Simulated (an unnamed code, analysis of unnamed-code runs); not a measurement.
# The vacancy V_Br in LiBr (Fm-3m) at charge 0, part 2 of 2

One charge state (0) of a vacancy in LiBr (Fm-3m), run in a cell of 54 host atoms with 1 Br taken out.

unnamed code; plane-wave PAW DFT, PBE; relaxation and single points of a defect supercell.

So far: Starting point; Relaxation, PBE.

**3. Single point**

Level of this step: plane-wave PAW DFT, PBE; single point of a neutral defect supercell on the structure relaxed with PBE (unnamed code).

The relaxed structure is kept and the sampling changed to a 2×2×2 shifted mesh. This run also reports how far each state near the gap is spread, and the spin density at the nuclei.

The sampling is now a 2×2×2 shifted mesh.

q0_M1.point/input.yaml

```yaml
crystal:
  checkpoint: "../q0_M1.relax_smeared.run"
  host: checkpoint
basis:
  ecutwfc: 420
  xc_grid: 2
hamiltonian:
  xc: pbe
kpoints:
  mp_grid: { grid: [2, 2, 2], shift: [0.5, 0.5, 0.5] }
magnetization:
  spin_polarized: true
  initial_magnetization: 1
  spin_locking: { lock_magnetization: hard }
scf:
  occupations: { method: fermi_dirac, width: 0.01 }
  max_iter: 60
output:
  forces: true
  eigenvalues: true
  charged_corrections:
    epsilon: 3.56
    static_epsilon: 12.63
    defect_position: [0.5, 0.5, 0.5]
  eigenstates: { localisation: true }
  populations: true
  efg: {}
  band_densities: [{ bands: [v1, v1] }, { bands: [c1, c1] }]
  write_density: true
  write_potential: true
  volumetric_format: npy
checkpoint:
  read: "../q0_M1.relax_smeared.run"
  write: "../q0_M1.point.run"
  compress: false
  write_wavefunctions: false
  write_every: 100000
```

On the command line:

```bash
$ dft run input.yaml --threads 4 --pin off --max-ram 7536MiB --backend cpu --events-out ev --progress --plain --runs-dir out
```

Numbers of over 12 decimals in the logs are rounded to 6 here.

Output:

```text
[...]
crystal.checkpoint: the structure is that of <dir>, a `relax` run, at its step 3: its result, under pbe at a charge of 0 e; 53 atoms read, 0 with a starting moment; crystal.structure_sha256 for this input is
[...]
Crystal: 53 atoms, lattice volume = 1128.480 Å³
Basis set: ecut = 420 eV, 22123 PW (Γ), exchange–correlation on 160×160×160 points (8 copies of the dense FFT grid, shifted against one another)
Bands: 185, of which v1, the nominal top of the filled ones, is band 132 counted from 1 (131 counted from 0)
Symmetry: 1 space group operations
[...]
k-points: 4 of 8 (time reversal used)
[...]
Stability of the state it starts from, as read at its close in the collinear treatment: not read negative (Ritz values of 1 − χ₀K, real part plus size of imaginary part, from 1.0 to 1.1, by its mixing steps under no symmetry); [...]
Starting moments: Σ|m| = 1 μB on 53 of 53 sites; this step starts from the density that it was given
[...]
SCF iter   1: F=—  HF=-77968.764233 eV  |F-HF|=—  |Δ(HF+E_count)|=         —  Δρ=7.27e-4 (↑7.27e-4 ↓6.95e-4)  dr2=4.50e-2  dr2_m=3.13e-4  M=1.000 μB ∫|m|=1.018 μB  β_m=0.30  ethr=1.24e-5  ⟨swp⟩=13.2  Hψ=15317  notcnv=0  defer=86
eigensolver tolerance schedule calibrated: the retry pair's looser diagonalisation under-reported the residual by θ = 0.27 (0.11/decade); [...]
[...]
SCF iter   2: F=—  HF=-77968.758146 eV  |F-HF|=—  |Δ(HF+E_count)|=   6.09e-3  Δρ=4.89e-4 (↑4.89e-4 ↓4.56e-4)  dr2=2.10e-2  dr2_m=1.64e-4  M=1.000 μB ∫|m|=1.016 μB  β_m=0.60  ethr=1.24e-5  ⟨swp⟩=2.0  Hψ=1729  notcnv=0  defer=211
[...]
SCF iter   6: F=-77968.753955 eV  HF=-77968.753955 eV  |F-HF|=4.66e-9  |Δ(HF+E_count)|=   3.01e-7  Δρ=7.03e-7 (↑7.03e-7 ↓6.73e-7)  dr2=3.52e-8  dr2_m=6.72e-11  M=1.000 μB ∫|m|=1.015 μB  ethr=2.89e-11  ⟨swp⟩=27.0  Hψ=14667  notcnv=0
SCF 1 converged in 6 iterations: F = -77968.753955 eV  dr2 = 3.52e-8
[...]
SCF converged after 6 iterations
[...]
Magnetization: 1.0000 μB (132.0000 up, 131.0000 down)
Absolute magnetization: 1.0145 μB (∫|ρ↑−ρ↓|, with the PAW one-centre terms)
[...]
Per-site moments (μB) at R_I (Å): [(5.9469647889172646e-5, 1.133507), (0.000437928, 1.134386), (0.00137958, 1.133209), [... 50 left out ...]
Free energy (F): -77968.753955 eV
[...]
Internal energy: -77968.753955 eV  (E = F + TS)
E sigma→0 (E₀):  -77968.753955 eV
Fermi energy:    5.897098 (↑ 6.320356, ↓ 3.986732) eV
[...]
--- Forces (eV/Å), atoms counted from 1 ---
  atom   1  Li     0.00080594     0.00440261     0.00315161
  atom   2  Br    -0.00048212    -0.00115580     0.00246741
  [... 23 atoms left out ...]
  atom  26  Br    -0.01837252    -0.02061329     0.00275574
  [... 1 atom left out ...]
  atom  28  Li    -0.00261486     0.00198905     0.05540617
  [... 3 atoms left out ...]
  atom  32  Li    -0.00312511     0.05727437    -0.00184287
  [... 1 atom left out ...]
  atom  34  Li    -0.05611631     0.00235657     0.00397028
  [... 4 atoms left out ...]
  atom  39  Br    -0.01442497     0.01758363     0.00273822
  [... 3 atoms left out ...]
  atom  43  Br    -0.01391579     0.00248889     0.01969319
  atom  44  Li     0.05799186     0.00168087     0.00261785
  atom  45  Br     0.00177621     0.01557302     0.01962594
  atom  46  Li    -0.00331227    -0.05531652     0.00167517
  [... 3 atoms left out ...]
  atom  50  Li     0.00065612    -0.00065162    -0.05350011
  [... 3 atoms left out ...]
  max |Σ_I F_I| component: 2.85e-6 eV/Å
--- PAW observables at the nuclei: V_zz in 10²¹ V/m², potentials from the cell's mean, atoms counted from 1 ---
  [... 50 lines on atoms farther from the defect left out ...]
  atom  26  Br V_zz =    +1.030186   η = 0.0836   by run symmetry: allowed
            electrostatic potential = -4905.039477 V   contact ρ = 293236.946774 e/Å³   contact ρ_s (e/Å³): all electrons +0.481587, valence +0.470613
  [... 2 lines on atoms farther from the defect left out ...]
  atom  28  Li V_zz =    +0.009913   η = 0.0775   by run symmetry: allowed
[...]
atom  32  Li V_zz =    +0.010566   η = 0.0652   by run symmetry: allowed
[...]
atom  34  Li V_zz =    +0.009730   η = 0.1501   by run symmetry: allowed
[...]
atom  39  Br V_zz =    +1.059517   η = 0.0986   by run symmetry: allowed
[...]
atom  43  Br V_zz =    +1.066220   η = 0.0690   by run symmetry: allowed
[...]
atom  44  Li V_zz =    +0.011356   η = 0.0643   by run symmetry: allowed
[...]
atom  45  Br V_zz =    +1.112799   η = 0.0150   by run symmetry: allowed
[...]
atom  46  Li V_zz =    +0.011107   η = 0.0646   by run symmetry: allowed
[...]
atom  50  Li V_zz =    +0.012043   η = 0.0379   by run symmetry: allowed
[...]
--- Band table (eV; the first three rows and the last of 8) ---
[...]
[... further k-points left out ...]
--- Löwdin populations: 53 sites ---
  site symbol       q [e]    m [muB]
     0     Li      2.3786     0.0014
     1     Br      7.5574     0.0004
  [... 23 atoms left out ...]
    25     Br      7.5593     0.0115
  [... 1 atom left out ...]
    27     Li      2.4261     0.0899
  [... 3 atoms left out ...]
    31     Li      2.4253     0.0885
  [... 1 atom left out ...]
    33     Li      2.4260     0.0897
  [... 4 atoms left out ...]
    38     Br      7.5595     0.0117
  [... 3 atoms left out ...]
    42     Br      7.5595     0.0116
    43     Li      2.4248     0.0877
    44     Br      7.5593     0.0116
    45     Li      2.4262     0.0900
  [... 3 atoms left out ...]
    49     Li      2.4258     0.0895
  [... 3 atoms left out ...]
  spilling = 0.007498 (of n_electrons = 263.000000)
--- Band densities, each state counted as filled ---
  window                                       electrons  max residual (eV)  cut levels
  bands: [v1, v1]                    1.000000 + 1.000000             1.1e-4           0
  bands: [c1, c1]                    1.000000 + 1.000000             4.4e-4           0
```

It took 52 s on 4 threads of Intel Xeon 6975P-C (Granite Rapids), shared host; peak memory 4.3 GiB.

In the SCF lines HF is the Harris–Foulkes energy and dr2 the Hartree energy of the density residual, in eV; the loop may stop once dr2 is under the threshold and the program's other checks hold. Hψ counts applications of the Hamiltonian.

Under PBE at a 2×2×2 shifted mesh the largest force component on this structure is 0.06 eV/Å.

States next to the filling edge at the first k-point, on the run's own zero (eigenstates.tsv). The participation number counts the atoms that a state is spread over, of 53; bands count from 0.

```csv
spin,band,energy (eV),occupation,participation,largest share on,share
down,125,1.554,1.00,20.0,Br35,0.09
down,126,1.592,1.00,27.0,Br31,0.05
down,127,1.619,1.00,25.6,Br33,0.06
down,128,1.620,1.00,25.4,Br6,0.06
down,129,1.724,1.00,27.4,Br18,0.05
down,130,1.724,1.00,27.4,Br49,0.05
down,131,6.235,0.00,14.8,Li28,0.10
down,132,7.154,0.00,48.1,Li1,0.04
down,133,7.539,0.00,47.8,Li15,0.03
down,134,7.685,0.00,45.4,Br2,0.03
down,135,7.872,0.00,47.5,Li3,0.04
up,126,1.588,1.00,27.1,Br31,0.05
up,127,1.616,1.00,25.6,Br33,0.05
up,128,1.616,1.00,25.5,Br6,0.06
up,129,1.721,1.00,27.2,Br18,0.05
up,130,1.721,1.00,27.2,Br49,0.05
up,131,5.359,1.00,10.8,Li46,0.12
up,132,7.082,0.00,49.8,Li1,0.03
up,133,7.512,0.00,44.6,Li15,0.03
up,134,7.592,0.00,41.5,Li28,0.04
up,135,7.842,0.00,43.1,Li34,0.04
up,136,7.843,0.00,43.1,Li50,0.04
```

Under PBE at the first k-point of a 2×2×2 shifted mesh, the highest filled state is spin up, spread over 11 of 53 atoms, and the lowest empty one, 0.88 eV above it, is spin down, spread over 15 of 53 atoms.

Valence electrons by atom (Löwdin), nearest atoms first, with the excess over far atoms of the same element, which can also hold differences between inequivalent host sites (the log counts sites from 0):

```csv
atom,distance from the centre (Å),electrons,excess
Li46,2.75,2.426,0.049
Li50,2.75,2.426,0.049
Li28,2.76,2.426,0.049
Li34,2.76,2.426,0.049
Li44,2.77,2.425,0.048
Li32,2.77,2.425,0.048
Br45,3.86,7.559,0.000
Br39,3.86,7.559,0.000
```

The atoms' spheres hold 0.24 of the 1 μB, none over 0.03 μB.

Contact couplings A = (2/3) μ0 ge μB gN μN ρs / (2S h), for each element's most abundant magnetic isotope:

```
atom  isotope  distance from the centre (Å)  contact spin density (e/Å³)  A (MHz)
Br29     79Br                          3.87                        0.486     81.0
Br45     79Br                          3.86                        0.486     80.9
Br33     79Br                          3.87                        0.483     80.4
Br22     79Br                          3.87                        0.482     80.3
Br26     79Br                          3.87                        0.482     80.2
Br10     79Br                          3.88                        0.481     80.2
Br12     79Br                          3.88                        0.465     77.5
Br16     79Br                          3.88                        0.465     77.4
Br24     79Br                          3.87                        0.462     76.9
Br39     79Br                          3.86                        0.461     76.8
```

Spin density in the ac plane at fractional y = 0.500, through the centre, with atoms of Br within 0.45 Å of it.

Values in units of 1e-2 e/Å³, 13 rows by 16 columns, each cell a mean:
```
0.2 0.2 0.1 0.0 0.0 0.0 0.0 0.2 0.2 0.1 0.0 0.0 0.0 0.0 0.0 0.1
0.1 0.2 0.1 0.1 0.0 0.0 0.0 0.1 0.2 0.1 0.0 0.0 0.0 0.0 0.0 0.0
0.0 0.0 0.1 0.3 0.1 0.0 0.0 0.2 0.2 0.1 0.0 0.0 0.0 0.0 0.0 0.0
0.0 0.0 0.0 0.1 0.1 0.4 0.5 0.4 0.1 0.0 0.0 0.0 0.0 0.0 0.0 0.0
0.0 0.0 0.0 0.0 0.4 1.1 1.7 1.7 1.2 0.5 0.1 0.0 0.0 0.0 0.0 0.0
0.1 0.1 0.1 0.1 0.4 1.4 2.4 2.8 2.6 1.7 0.6 0.1 0.2 0.0 0.1 0.1
0.2 0.3 0.1 0.3 0.1 0.9 2.2 3.0 3.1 2.6 1.4 0.3 0.2 0.1 0.2 0.2
0.1 0.1 0.1 0.1 0.0 0.2 1.1 2.1 2.6 2.5 1.7 0.7 0.1 0.1 0.0 0.1
0.0 0.0 0.0 0.0 0.0 0.0 0.2 0.7 1.2 1.5 1.1 0.5 0.1 0.0 0.0 0.0
0.0 0.0 0.0 0.0 0.0 0.0 0.0 0.1 0.2 0.3 0.3 0.1 0.1 0.1 0.0 0.0
0.0 0.0 0.0 0.0 0.0 0.0 0.0 0.1 0.2 0.1 0.0 0.0 0.3 0.1 0.0 0.0
0.0 0.0 0.0 0.0 0.0 0.0 0.1 0.2 0.2 0.0 0.0 0.0 0.0 0.1 0.3 0.1
0.1 0.1 0.0 0.0 0.0 0.0 0.1 0.1 0.2 0.1 0.0 0.0 0.0 0.0 0.1 0.2
```
Columns run along a (11.7 Å), rows up along c (11.7 Å). Atoms in or near the plane, at fractional coordinates: Br at (0.17, 0.17), Br at (0.17, 0.50), Br at (0.17, 0.83), Br at (0.50, 0.17), Br at (0.50, 0.83), Br at (0.83, 0.17), Br at (0.83, 0.50), Br at (0.83, 0.83).

Valence density in the ac plane at fractional y = 0.500, through the centre, with atoms of Br within 0.45 Å of it. It is the smooth field of the valence electrons, not physical close to the nuclei.

Values in units of 1e-1 e/Å³, 13 rows by 16 columns, each cell a mean:
```
1.0 2.9 2.9 1.0 0.4 0.7 2.3 3.3 1.5 0.4 0.5 1.7 3.5 2.3 0.7 0.4
1.4 7.9 8.7 7.1 1.5 0.8 5.4 9.6 8.0 2.8 0.6 2.9 9.8 8.1 5.1 0.8
0.6 4.0 8.0 9.5 4.8 0.7 2.2 7.9 8.3 7.5 1.2 1.1 6.4 7.7 9.6 2.4
0.4 0.6 2.4 4.7 2.8 0.7 0.4 1.6 4.3 3.7 1.1 0.4 0.9 3.3 4.3 1.7
0.8 1.5 1.3 0.7 0.5 0.3 0.3 0.3 0.4 0.5 0.5 1.1 1.6 1.0 0.6 0.5
1.5 7.1 8.7 4.8 0.8 0.3 0.3 0.3 0.3 0.3 0.5 3.1 8.9 7.6 2.7 0.5
0.8 5.9 7.2 9.0 4.0 0.5 0.3 0.3 0.3 0.3 0.3 1.8 8.4 6.2 8.7 1.7
0.4 1.0 4.7 7.7 3.9 0.8 0.3 0.3 0.3 0.3 0.3 0.4 2.1 6.5 6.9 2.1
0.6 0.7 0.7 0.9 0.9 0.6 0.7 0.7 0.4 0.3 0.3 0.6 0.8 0.8 1.0 0.7
1.4 5.3 6.1 2.3 0.5 0.8 3.9 6.9 3.9 0.8 0.5 2.6 6.7 5.1 1.3 0.4
1.2 7.7 7.1 8.4 2.5 0.7 4.7 8.9 7.6 5.0 0.8 2.6 9.5 6.4 7.2 1.2
0.5 2.2 7.5 9.6 4.6 0.7 1.1 5.7 9.0 7.1 1.3 0.7 3.9 8.4 8.8 2.4
0.4 0.5 1.0 2.1 1.5 0.6 0.4 0.7 1.6 1.8 0.8 0.4 0.6 1.4 2.0 1.1
```
Columns run along a (11.7 Å), rows up along c (11.7 Å). Atoms in or near the plane, at fractional coordinates: Br at (0.17, 0.17), Br at (0.17, 0.50), Br at (0.17, 0.83), Br at (0.50, 0.17), Br at (0.50, 0.83), Br at (0.83, 0.17), Br at (0.83, 0.50), Br at (0.83, 0.83).

Electrostatic potential energy in the ac plane at fractional y = 0.500, through the centre, with atoms of Br within 0.45 Å of it. With pseudopotentials it is smooth inside the atoms' cores, unlike the true potential.

Ten even steps from '0' (-71 eV) to '9' (9 eV), each cell a mean:
```
999999999999999999999999999999999
999888999999998889999999988899999
998522589999985235899999852258999
998500048999984000489999840004899
999840016999998300179999984001699
999986447999999864479999998645799
999999999999999999999999999999999
999999999999999999999999999999999
999999999999999999999999999999999
999888999999999999999999988899999
998522589999999999999999842268999
998500038999999999999999840004899
999840016999999999999999973002799
999997557999999999999999998645799
999999999999999999999999999999999
999999999999999999999999999999999
999999999999999999999999999999999
999888999999998789999999987899999
998522589999984225899999842258999
998500048999995000389999840004899
999840016999998410179999984002799
999986457999999875579999998655899
999999999999999999999999999999999
999999999999999999999999999999999
```
Columns run along a (11.7 Å; values clipped at the 3rd and 97th percentile), rows up along c (11.7 Å). Atoms in or near the plane, at fractional coordinates: Br at (0.17, 0.17), Br at (0.17, 0.50), Br at (0.17, 0.83), Br at (0.50, 0.17), Br at (0.50, 0.83), Br at (0.83, 0.17), Br at (0.83, 0.50), Br at (0.83, 0.83).

**4. What came out**

```
charge                                                                 : 0
total moment                                                           : 1.00 μB, locked in the input
energy gained in the first finished relaxation of this state as set up : 0.12 eV, from the randomly displaced start
largest displacement from the ideal sites                              : 0.03 Å
atoms nearest to the centre                                            : Li 2.75, Li 2.75, Li 2.76, Li 2.76, Li 2.77, Li 2.77 Å
highest filled state at the first k-point                              : spin up, spread over 11 of 53 atoms
lowest empty state at the first k-point                                : 0.88 eV above it, spin down, spread over 15 of 53 atoms
largest contact hyperfine coupling                                     : 81 MHz (79Br, Br29)
```

What this shows: At charge 0 the cell relaxes by 0.12 eV from its start (a figure that depends in part on that start) in its first finished relaxation; after the last one (PBE) atoms stand up to 0.03 Å from the ideal sites; at the first k-point the highest filled state is spread over 11 of 53 atoms and the lowest empty one lies 0.88 eV above it. place-levels (PBE) holds charge 0 at 1 μB. The energy fell by 0.119 eV from the randomly displaced start; against the sites as typed, Br16 ends farthest off, by 0.03 Å, once the mean shift is taken out. Keep in mind: PBE makes the gap too small and tends to spread out bound carriers.

[Logs are printed without paths, hosts, clocks, repeated set-up lines and the standing remarks that a program may print on its own settings, such as how far it seeks lower states.]

[Hosts, paths, dates, database ids (printed as entryN), source tags and the programs' standing remarks are cut or masked in the printed files.]

[A defect's name tells the site on which it was built; relaxed atoms can leave that site.]

[For some hosts the program warned that the k-mesh of the response run may be too coarse for force constants and the static dielectric constant; such warnings are not shown here.]
